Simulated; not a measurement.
# SnTe (Fm-3m): phonons and vibrational spectra

Wanted: phonon frequencies of SnTe (Fm-3m) and what follows from them.

Calculated with an electronic-structure code; DFT PBEsol, scalar-relativistic, plane waves, PAW; PAW set soft_1.

This is a report of a sequence of runs, with most program output left out.

The database entry behind the starting cell differs from later determinations by our own check (about 0.3 % short), so it need not match the best structure at ambient conditions.

In doubt: the program warns that the response may not be converged on this k-mesh (step 5), which bears on dielectric and field responses.

## Step 1: Starting point

Symmetry: Fm-3m, No. 225, cubic system. Conventional cell: a = 6.302 Å, b = 6.302 Å, c = 6.302 Å, α = 90.00°, β = 90.00°, γ = 90.00°. Nearest to Sn lie 6 Te at 3.15 Å. Nearest to Te lie 6 Sn at 3.15 Å. Farther neighbours and most contacts between anions are not listed.

## Step 2: Bringing the structure to rest

Harmonic phonons are second derivatives at a point where the forces vanish, and they are wanted at zero stress, so atoms and cell are relaxed first.

Contents of input.yaml:

```yaml
crystal:
  lattice:
    - [0.0, 3.15085, 3.15085]
    - [3.15085, 0.0, 3.15085]
    - [3.15085, 3.15085, 0.0]
  atoms:
    - { symbol: Sn, position: [0.0, 0.0, 0.0] }
    - { symbol: Te, position: [0.5, 0.5, 0.5] }
kpoints:
  mp_grid: { grid: [10, 10, 10] }
hamiltonian:
  xc: pbesol
  pseudopotentials: { kind: paw, paw: { folder: soft_1 }, xc_functional: pbe }
scf:
  occupations: { method: gaussian, width: 0.01 }
output:
  forces: true
  stress: true
  eigenvalues: true
relax:
  adjacent_minimum: "off"
  f_tol: 0.005
  max_steps: 80
  cell: { stress_tol: 0.05 }
```

Started as:

```bash
> dft run input.yaml --threads 4 --pin off --max-ram 8192MiB --backend cpu --events-out ev --progress --plain --runs-dir out
```

Run time: 3.2 s. Hardware: 4 threads of Arm Neoverse V2, shared host; peak memory 0.38 GiB.

The steps of the relaxation:

```tsv
step	energy less that of the first step (eV)	largest force component (eV/Å)	pressure (GPa)	volume (Å³)
1	0.0000	0.0000	-0.30	62.56
2	-0.0004	0.0000	0.11	62.02
3	-0.0004	0.0000	0.00	62.16
4*	-0.0004	0.0000	0.00	62.16
```

Relaxation steps marked * repeat the geometry before them on a plane-wave basis chosen anew for their cell, so energy and pressure can jump there.

Forces are held to the 48 operations that the run works with; a distortion that breaks them can't arise in this run.

```tsv
conventional cell, symmetrised	before	after	change
a (Å)	6.302	6.288	-0.2 %
b (Å)	6.302	6.288	-0.2 %
c (Å)	6.302	6.288	-0.2 %
volume (Å³/atom)	31.28	31.08	-0.6 %
```

Final coordinates:

```
Sn Te
1.0
     0.00000    3.14413    3.14413
     3.14413    0.00000    3.14413
     3.14413    3.14413    0.00000
Sn Te
1 1
Cartesian
  0.0000 0.0000 0.0000
  3.1441 3.1441 3.1441
```

This step gave:

| Property | Result |
| --- | --- |
| pressure | -0.001298 GPa |
| gap on the k-mesh | 0.1604 eV |
| volume per atom | 31.08 Å³ |
| direct gap on mesh | 0.1604 eV |

In this step the volume went from 31.28 to 31.08 Å³/atom.

## Step 3: Tight relaxation

Phonons need a cell at rest on their own settings, so the relaxation is repeated with tight tolerances on forces and stress on the k mesh and occupations of the first response run.

input.yaml, the sections that differ from step 2:

```yaml
crystal:
  lattice:
    - [0.0, 3.1441310493, 3.1441310493]
    - [3.1441310493, 0.0, 3.1441310493]
    - [3.1441310493, 3.1441310493, 0.0]
  atoms:
    - { symbol: Sn, position: [0.0, 0.0, 0.0] }
    - { symbol: Te, position: [0.5, 0.5, 0.5] }
kpoints:
  mp_grid: { grid: [12, 12, 12] }
relax:
  adjacent_minimum: "off"
  f_tol: 0.001
  max_steps: 60
  cell: { stress_tol: 0.01 }
# hamiltonian, scf, output: as in step 2
```

Wall time 2.7 s (4 threads); peak memory 0.4 GiB; 9.6 s of CPU time.

Little changed from the start: no atom moved by 0.005 Å and no cell edge by 0.1 %.

This step gave:

```yaml
pressure: 0.006331 GPa
gap_on_the_k_mesh: 0.1605 eV
direct_gap_on_mesh: 0.1605 eV
```

The forces vanish by symmetry and the pressure is 0.006 GPa, within the tolerances set. The cell now holds 31.08 Å³/atom.

## Step 4: Zone-centre response

The zone centre comes first: it holds the modes that light can see, as far as symmetry allows. No field response is asked.

Changes to input.yaml since step 3:

```diff
@@ -16,9 +16,4 @@
 output:
-  forces: true
-  stress: true
   eigenvalues: true
-relax:
-  adjacent_minimum: "off"
-  f_tol: 0.001
-  max_steps: 60
-  cell: { stress_tol: 0.01 }
+phonons:
+  method: dfpt
```

Elapsed: 11 s, on 4 threads; peak memory 0.8 GiB.

This step gave:

```yaml
sum_rule_residual_before_enforcement: 1.58e-4 eV/Å²
point_group: m-3m
highest_optical_mode_at_the_zone_centre_no_lo_to_term: 27.41 cm⁻¹
lowest_optical_zone_centre_mode: 27.41 cm⁻¹
```

Without the LO-TO term. Patterns of degenerate modes are one choice out of their space. The modes at Γ (shares of kinetic energy by element, %):

```tsv
mode	frequency (cm⁻¹)	symmetry	Sn %	Te %
1	0.0	acoustic	48	52
2	0.0	acoustic	48	52
3	0.0	acoustic	48	52
4	27.4	T1u	52	48
5	27.4	T1u	52	48
6	27.4	T1u	52	48
```

Displacements in mode 4 (27.4 cm⁻¹), the largest set to 1:
```
Sn1  0.00  1.00 -0.46
Te2  0.00 -0.93  0.42
```

Before it was imposed, the acoustic sum rule was missed by 1.6e-4 eV/Å². Small misses are needed for a sound result but don't prove that mesh and cutoff are converged. The lowest optical mode is real, 27.4 cm⁻¹.

## Step 5: Response at finite wavevector

Stability and thermal properties need the whole zone. Linear response on a 4×4×4 q mesh gives force constants as far as a supercell of that size would.

Changes to input.yaml since step 4:

```diff
@@ -19 +19,8 @@
   method: dfpt
+  qmesh: [4, 4, 4]
+  temperatures: { t_max: 1000, t_step: 50 }
+  qpath:
+    path:
+      - [[0.0, 0.0, 0.0], [0.5, 0.0, 0.5], [0.625, 0.25, 0.625]]
+      - [[0.375, 0.375, 0.75], [0.0, 0.0, 0.0], [0.5, 0.5, 0.5], [0.5, 0.25, 0.75], [0.5, 0.0, 0.5]]
+    npoints: 10
```

Elapsed: 6.2 min, on 4 threads; peak memory 4.4 GiB; 24 min of CPU time.

This step gave:

| Property | Result |
| --- | --- |
| sum-rule residual before enforcement | 1.59e-4 eV/Å² |
| lowest frequency on the path | 0 cm⁻¹ |
| highest frequency on the path or at a solved wavevector | 136.1 cm⁻¹ |
| mean frequency | 79.5 cm⁻¹ |
| Debye temperature (second moment) | 155 K |
| logarithmic mean frequency | 75 cm⁻¹ |
| lowest mode on the q mesh (acoustic modes at Γ apart) | 27.41 cm⁻¹ |
| zero-point energy per atom | 14.79 meV |
| heat capacity at 300 K | 24.61 J/(mol atoms K) |
| vibrational entropy at 300 K | 50.63 J/(mol atoms K) |

Frequencies (cm⁻¹) solved at each irreducible wavevector; negative means imaginary. Frequencies by wavevector, by row:

```tsv
q in reciprocal lattice units	star	mode 1	mode 2	mode 3	mode 4	mode 5	mode 6
0 0 0	1	0	0	0	27.4	27.4	27.4
0 0 0.25	8	49.5	49.5	65.8	99.1	99.1	133
0 0 -0.5	4	79.3	79.3	100.5	100.5	106.8	123.1
0 0.25 0.25	6	29.1	29.1	73.3	73.3	89.8	104.6
0 0.25 -0.5	24	55.8	58.6	70.6	92.4	97	115.3
0 0.25 -0.25	12	40.9	75.1	82	97.3	101.6	111.7
0 -0.5 -0.5	3	33	33	44.7	77.6	77.6	79.3
0.25 -0.5 -0.25	6	44.5	44.5	82.1	82.1	90.5	98.8
```

Interpolated from a 4×4×4 q mesh, with the LO-TO term (at Γ the limit along the path; where Γ stands inside the path, tables give the limit on arrival). The phonon branches at the labelled points (cm⁻¹):

```tsv
point	branch 1	branch 2	branch 3	branch 4	branch 5	branch 6
Γ	0	0	0	27	27	101
halfway	29	29	73	73	90	105
X	33	33	45	78	78	79
halfway	39	46	48	80	83	91
U	51	52	66	79	92	112
jump to K	51	52	66	79	92	112
halfway	35	65	82	86	101	126
Γ	0	0	0	27	27	101
halfway	50	50	66	99	99	133
L	79	79	100	100	107	123
halfway	58	63	85	94	104	117
W	44	44	82	82	90	99
halfway	40	48	58	80	83	98
X	33	33	45	78	78	79
```

Tetrahedra on a 20×20×20 mesh, mean over bins of 2 cm-1. Interpolated from a 4×4×4 q mesh. Table of phonon density of states by wavenumber; read off at these points:

wavenumber (cm⁻¹), phonon density of states (1/cm⁻¹/cell) and a bar:
```
      1.0      0.000 
      5.0      0.000 
     11.0      0.000 
     15.0      0.001 
     19.0      0.002 #
     25.0      0.006 #
     29.0      0.011 ###
     33.0      0.018 ####
     39.0      0.042 ###########
     43.0      0.058 ###############
     47.0      0.077 ###################
     49.0      0.086 ######################
     53.0      0.064 ################
     57.0      0.051 #############
     61.0      0.047 ############
     67.0      0.047 ############
     71.0      0.050 #############
     77.0      0.068 #################
     81.0      0.119 ##############################
     85.0      0.102 ##########################
     91.0      0.081 ####################
     95.0      0.091 #######################
     99.0      0.105 ###########################
    101.0      0.118 ##############################
    105.0      0.066 #################
    109.0      0.026 #######
    113.0      0.038 ##########
    119.0      0.034 ########
    123.0      0.035 #########
    127.0      0.023 ######
    133.0      0.007 ##
    137.0      0.000
```

The partial phonon density of states has structure finer than the step of the table below, so its rows give means over 5 cm⁻¹, whole bins alone (the curve runs from -10 to 150 cm⁻¹). Peaks (cm⁻¹: height): Sn 49.5: 0.0570, 80.8: 0.0393, 115.0: 0.0254; Te 81.8: 0.0678, 99.9: 0.0885.

Phonopy on the run's constants, 15x15x15 mesh, Gaussian sigma 2.0 cm-1. Interpolated from a 4×4×4 q mesh. Partial phonon density of states against wavenumber; means over each step; values in 1/cm⁻¹/cell:

```tsv
wavenumber (cm⁻¹)	Sn	Te
-5	8.3e-6	8.7e-6
0	6.6e-5	7.0e-5
5	1.0e-5	9.8e-6
10	1.5e-4	9.9e-5
15	8.4e-4	5.6e-4
20	0.00154	1.0e-3
25	0.00445	0.00257
30	0.00845	0.00477
35	0.0168	0.00894
40	0.0306	0.0159
45	0.0459	0.0216
50	0.0541	0.0217
55	0.0404	0.0170
60	0.0333	0.0153
65	0.0311	0.0148
70	0.0333	0.0162
75	0.0375	0.0289
80	0.0390	0.0582
85	0.0359	0.0626
90	0.0272	0.0555
95	0.0226	0.0679
100	0.0205	0.0840
105	0.0186	0.0503
110	0.0195	0.0137
115	0.0243	0.0118
120	0.0233	0.0107
125	0.0188	0.00898
130	0.00875	0.00517
135	0.00269	0.00168
140	1.5e-4	9.4e-5
145	0	0
```

Second derivatives of the energy by pair, one row for each kind of neighbour of each atom listed. Each entry sums the pair over the periodic images of the supercell that the q mesh stands for, and in a polar crystal it holds the long-range dipole part too. Force constants by pair, by row:

```tsv
atom	neighbour	distance (Å)	third of the trace (eV/Å²)	along the pair's line (eV/Å²)
Sn1	itself	0	2.742	–
Sn1	Te	3.144	-0.3291	-0.7503
Sn1	Sn	4.446	-0.0014	-0.4044
Sn1	Te	5.446	0.0095	0.0452
Sn1	Sn	6.288	-0.264	-0.6697
Sn1	Te	7.03	0.0245	0.0982
Te2	itself	0	3.56	–
Te2	Sn	3.144	-0.3291	-0.7503
Te2	Te	4.446	-0.0302	-0.1449
Te2	Sn	5.446	0.0095	0.0452
Te2	Te	6.288	-0.2516	-0.6585
Te2	Sn	7.03	0.0245	0.0982
```

Harmonic thermodynamic functions per atom, from the density of states. Interpolated from a 4×4×4 q mesh. Thermodynamic functions, by row:

```tsv
T (K)	F_vib (meV/atom)	S (J/mol-atom/K)	C_V (J/mol-atom/K)
0	14.79	0	0
50	12.86	10.83	16.34
100	3.48	24.49	22.21
200	-31.17	40.72	24.21
300	-78.84	50.63	24.61
400	-135.2	57.73	24.76
500	-198	63.26	24.82
600	-266	67.79	24.86
700	-338.3	71.63	24.88
800	-414.2	74.95	24.89
900	-493.5	77.88	24.91
1000	-575.6	80.51	24.91
```

Harmonic mean-square displacement, third of the trace. Interpolated from a 4×4×4 q mesh. Mean square displacements, by row:

```tsv
T (K)	Sn1 U_eq (Å²)	Te2 U_eq (Å²)
0	0.00221	0.00173
100	0.00598	0.00402
300	0.01706	0.01125
600	0.03395	0.02234
```

Symmetry leaves 8 wavevectors to solve. The lowest mode among them, the acoustic zeros apart, lies at Γ and is real, 27.4 cm⁻¹.

## Step 6: Summary of results

```json
{
 "space group after relaxation (within 0.01 Å)": "Fm-3m",
 "volume per atom": "31.1 Å³",
 "gap on the k-mesh": "0.160 eV",
 "highest optical mode at the zone centre (no LO-TO term)": "27.4 cm⁻¹",
 "lowest optical zone-centre mode": "27.4 cm⁻¹",
 "lowest mode on the q mesh (acoustic modes at Γ apart)": "27.4 cm⁻¹",
 "highest frequency on the path or at a solved wavevector": "136 cm⁻¹",
 "zero-point energy per atom": "14.8 meV",
 "heat capacity at 300 K": "24.6 J/(mol atoms K)",
 "vibrational entropy at 300 K": "50.6 J/(mol atoms K)",
 "Debye temperature (second moment)": "155 K",
 "imaginary modes on the 4×4×4 q mesh": "none"
}
```

In words: The structure is a minimum as far as tested: no mode is imaginary at the 8 irreducible wavevectors of the 4×4×4 mesh, and the softest away from the acoustic zeros lies at 27 cm⁻¹. Without the field, the optical modes at Γ form one degenerate level at 27 cm⁻¹. In at least one run the field response is not settled by the k meshes in reach, so its dielectric tensor, Born charges and longitudinal modes are rough. Spin-orbit coupling is left out, which can matter for the heavy elements here. The PAW files were made for PBE and serve the other functionals too. A phonon run warned that its eigensolver left some bands unconverged in a pass. These are harmonic frequencies at zero temperature: anharmonic shifts, linewidths and thermal expansion are left out.

[Logs are printed without paths, hosts, clocks, repeated set-up lines and the standing remarks that a program may print on its own settings, such as how far it seeks lower states.]

[Hosts, paths, dates, database ids (printed as entryN), source tags and the programs' standing remarks are cut or masked in the printed files.]
